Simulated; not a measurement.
# V_O in MgO (Fm-3m), charge +1, part 2 of 2

One charge state (+1) of a vacancy in MgO (Fm-3m), run in a cell of 250 host atoms with 1 O taken out.

Plane-wave PAW DFT, PBEsol; relaxation and single points of a defect supercell at fixed charge in a uniform background.

So far. Step 3 (Single point): The largest moments in the atoms' spheres: O86 0.02, O175 0.02, O118 0.02, O116 0.02, O173 0.02, O133 0.02 μB.

### 4. Single point

Level of this step: plane-wave PAW DFT, PBEsol; single point of a supercell at fixed charge in a uniform background; PAW set soft_1.

The energy is taken again at one point at (¼, ¼, ¼), on the same structure. This run also reports how far each state near the gap is spread, and the spin density at the nuclei.

The sampling is now one point at (¼, ¼, ¼).

Input file qp1_M1.quarter/input.yaml:

```yaml
crystal:
  checkpoint: "../qp1_M1.relax.run"
  host: checkpoint
total_charge: 1
basis:
  ecutwfc: 420
  xc_grid: 2
hamiltonian:
  xc: pbesol
  pseudopotentials: { kind: paw, paw: { folder: soft_1 }, xc_functional: pbe }
kpoints:
  mp_grid: { grid: [1, 1, 1], shift: [0.25, 0.25, 0.25] }
magnetization:
  spin_polarized: true
  initial_magnetization: 1
  spin_locking: { lock_magnetization: hard }
scf:
  occupations: { method: fixed }
  max_iter: 100
output:
  forces: true
  charged_corrections:
    epsilon: 3.24
    static_epsilon: 10.37
    defect_position: [0.5, 0.5, 0.5]
  eigenvalues: true
  eigenstates: { localisation: true }
  efg: {}
checkpoint:
  read: "../qp1_M1.relax.run"
  write: "../qp1_M1.quarter.run"
  compress: false
  write_wavefunctions: false
  write_every: 100000
```

Launch:

```sh
dft run input.yaml --threads 32 --pin off --max-ram 84787MiB --backend cuda --events-out ev --progress --plain --runs-dir out --max-vram 78GiB
```

Numbers of over 12 decimals in the logs are rounded to 6 here.

The log of the run:

```text
[...]
GPU FFT provider: cuFFT
GPU libraries: cuBLAS 13.8.1, cuFFT 12.4.0, cuSOLVER 12.3.2
[...]
Crystal: 249 atoms, lattice volume = 2339.921 Å³
Basis set: ecut = 420 eV, 45767 PW (Γ), exchange–correlation on 200×200×200 points (8 copies of the dense FFT grid, shifted against one another)
Bands: 1246, of which v1, the nominal top of the filled ones, is band 997 counted from 1 (996 counted from 0)
Symmetry: 2 space group operations
k-points: 1
[...]
GPU buffer pool allocated for 1000000 grid points (all kernels)
[...]
SCF iter   6: F=-308929.714817 eV  HF=-308929.714817 eV  |Δ(HF+E_count)|=   1.62e-7  Δρ=7.33e-7 (↑6.94e-7 ↓7.33e-7)  dr2=3.31e-8  dr2_m=1.45e-10  M=1.000 μB ∫|m|=1.048 μB  Hψ=6700
SCF 1 converged in 6 iterations: F = -308929.714817 eV  dr2 = 3.31e-8
[...]
SCF converged after 6 iterations
[...]
Magnetization: 1.0000 μB (997.0000 up, 996.0000 down)
Absolute magnetization: 1.0408 μB (∫|ρ↑−ρ↓|, with the PAW one-centre terms)
[...]
Per-site moments (μB) at R_I (Å): [(2.3428415157973767e-6, 0.869030), (1.3377593849362957e-5, 0.867814), (4.889340634168166e-6, 0.868856), [... 6 left out ...]
Free energy (F): -308929.714817 eV
[...]
Internal energy: -308929.714817 eV  (E = F + TS)
E sigma→0 (E₀):  -308929.714817 eV
Fermi energy:    9.774162 (↑ 9.774162, ↓ 7.864520) eV
[...]
--- Forces (eV/Å), atoms counted from 1 ---
  atom   1  Mg    -0.00030899     0.00030899     0.00000000
  atom   2  O      0.00114447     0.00106599     0.00079756
  [... 4 atoms left out ...]
  [... 243 more lines of this table ...]
  max |Σ_I F_I| component: 6.60e-7 eV/Å
--- PAW observables at the nuclei: V_zz in 10²¹ V/m², potentials from the cell's mean, atoms counted from 1 ---
  [...]
E_corr1          = +0.483448  (monopole, q²α_M/2εL)
[...]
--- Band table (eV) ---
[...]
```

The job ended after 12 s (1 × NVIDIA GB200 with 32 threads of Arm Neoverse V2, shared host; peak memory 3.5 GiB).

Under PBEsol at one point at (¼, ¼, ¼) the largest force component on this structure is 0.01 eV/Å.

States next to the filling edge at the first k-point, on the run's own zero (eigenstates.tsv). The participation number counts the atoms that a state is spread over, of 249; bands count from 0.

| spin | band | energy (eV) | occupation | participation | largest share on | share |
| --- | --- | --- | --- | --- | --- | --- |
| down | 990 | 7.662 | 1.00 | 97.9 | O8 | 0.02 |
| down | 991 | 7.710 | 1.00 | 96.4 | O2 | 0.02 |
| down | 992 | 7.735 | 1.00 | 122.1 | O4 | 0.02 |
| down | 993 | 7.735 | 1.00 | 122.0 | O12 | 0.01 |
| down | 994 | 7.864 | 1.00 | 122.5 | O8 | 0.01 |
| down | 995 | 7.864 | 1.00 | 122.5 | O10 | 0.01 |
| down | 996 | 11.097 | 0.00 | 14.7 | Mg126 | 0.10 |
| down | 997 | 12.820 | 0.00 | 242.5 | Mg126 | 0.01 |
| down | 998 | 13.736 | 0.00 | 234.3 | Mg126 | 0.01 |
| down | 999 | 14.108 | 0.00 | 121.5 | O165 | 0.02 |
| down | 1000 | 14.108 | 0.00 | 121.5 | Mg126 | 0.03 |
| up | 991 | 7.709 | 1.00 | 94.1 | O2 | 0.02 |
| up | 992 | 7.733 | 1.00 | 120.7 | O4 | 0.02 |
| up | 993 | 7.733 | 1.00 | 120.7 | O12 | 0.01 |
| up | 994 | 7.863 | 1.00 | 121.5 | O8 | 0.01 |
| up | 995 | 7.864 | 1.00 | 121.5 | O10 | 0.01 |
| up | 996 | 9.774 | 1.00 | 14.1 | Mg126 | 0.10 |
| up | 997 | 12.771 | 0.00 | 247.4 | O64 | 0.00 |
| up | 998 | 13.673 | 0.00 | 170.1 | Mg126 | 0.02 |
| up | 999 | 13.911 | 0.00 | 40.4 | Mg134 | 0.06 |
| up | 1000 | 13.911 | 0.00 | 40.4 | Mg126 | 0.08 |
| up | 1001 | 14.194 | 0.00 | 57.4 | Mg126 | 0.04 |

Under PBEsol at one point at (¼, ¼, ¼), the highest filled state is spin up, spread over 14 of 249 atoms, and the lowest empty one, 1.32 eV above it, is spin down, spread over 15 of 249 atoms.

The largest moments in the atoms' spheres: O175 0.02, O116 0.02, O76 0.02, O135 0.02, O127 0.02, O124 0.02 μB.

Contact couplings A = (2/3) μ0 ge μB gN μN ρs / (2S h), for each element's most abundant magnetic isotope:

| atom | isotope | distance from the centre (Å) | contact spin density (e/Å³) | A (MHz) |
| --- | --- | --- | --- | --- |
| O78 | 17O | 2.95 | 0.141 | -12.7 |
| O86 | 17O | 2.95 | 0.141 | -12.7 |
| O118 | 17O | 2.95 | 0.141 | -12.7 |
| O133 | 17O | 2.95 | 0.141 | -12.7 |
| O173 | 17O | 2.95 | 0.141 | -12.7 |
| O165 | 17O | 2.95 | 0.141 | -12.7 |
| O116 | 17O | 2.95 | 0.138 | -12.4 |
| O175 | 17O | 2.95 | 0.138 | -12.4 |
| O76 | 17O | 2.95 | 0.138 | -12.4 |
| O135 | 17O | 2.95 | 0.138 | -12.4 |

From the caveats of place-levels on the PBEsol run of this state at one point at (¼, ¼, ¼), each cut to its opening words:

- charge +1 (1 μB): how wide its charge is, is not read beside other atoms or cores, and a band state would take no correction

### 5. Results

* charge: +1
* total moment: 1.00 μB, locked in the input
* energy gained in the first finished relaxation of this state as set up: 3.50 eV, from the randomly displaced start
* largest displacement from the ideal sites: 0.11 Å
* atoms nearest to the centre: Mg 2.21, Mg 2.21, Mg 2.21, Mg 2.21, Mg 2.21, Mg 2.22 Å
* correction by place-levels, image charge and alignment (PBEsol): 0.12 eV
* largest moment in an atom's sphere: 0.02 μB on O86, 3.0 Å from the centre; 7 or more others come within a tenth of that
* highest filled state at the first k-point: spin up, spread over 14 of 249 atoms
* lowest empty state at the first k-point: 1.32 eV above it, spin down, spread over 15 of 249 atoms
* largest moment in an atom's sphere: 0.02 μB on O175, 3.0 Å from the centre; 7 or more others come within a tenth of that
* largest contact hyperfine coupling: -12.7 MHz (17O, O78)

**Reading.** At charge +1 the cell relaxes by 3.50 eV from its start (a figure that depends in part on that start) in its first finished relaxation; after the last one (PBEsol) atoms stand up to 0.11 Å from the ideal sites; at the first k-point the highest filled state is spread over 14 of 249 atoms and the lowest empty one lies 1.32 eV above it. place-levels (PBEsol) holds charge +1 at 1 μB, and puts (+1/0) at 2.59 eV above the valence top, with a gap of 4.62 eV. The energy fell by 3.499 eV from the randomly displaced start; against the sites as typed, Mg176 ends farthest off, by 0.11 Å. Keep in mind: one k-point off the zone centre stands for the whole zone; PBEsol makes the gap too small and tends to spread out bound carriers.

[Logs are printed without paths, hosts, clocks, repeated set-up lines and the standing remarks that a program may print on its own settings, such as how far it seeks lower states.]

[Hosts, paths, dates, database ids (printed as entryN), source tags and the programs' standing remarks are cut or masked in the printed files.]

[A defect's name tells the site on which it was built; relaxed atoms can leave that site.]

[For some hosts the program warned that the k-mesh of the response run may be too coarse for force constants and the static dielectric constant; such warnings are not shown here.]
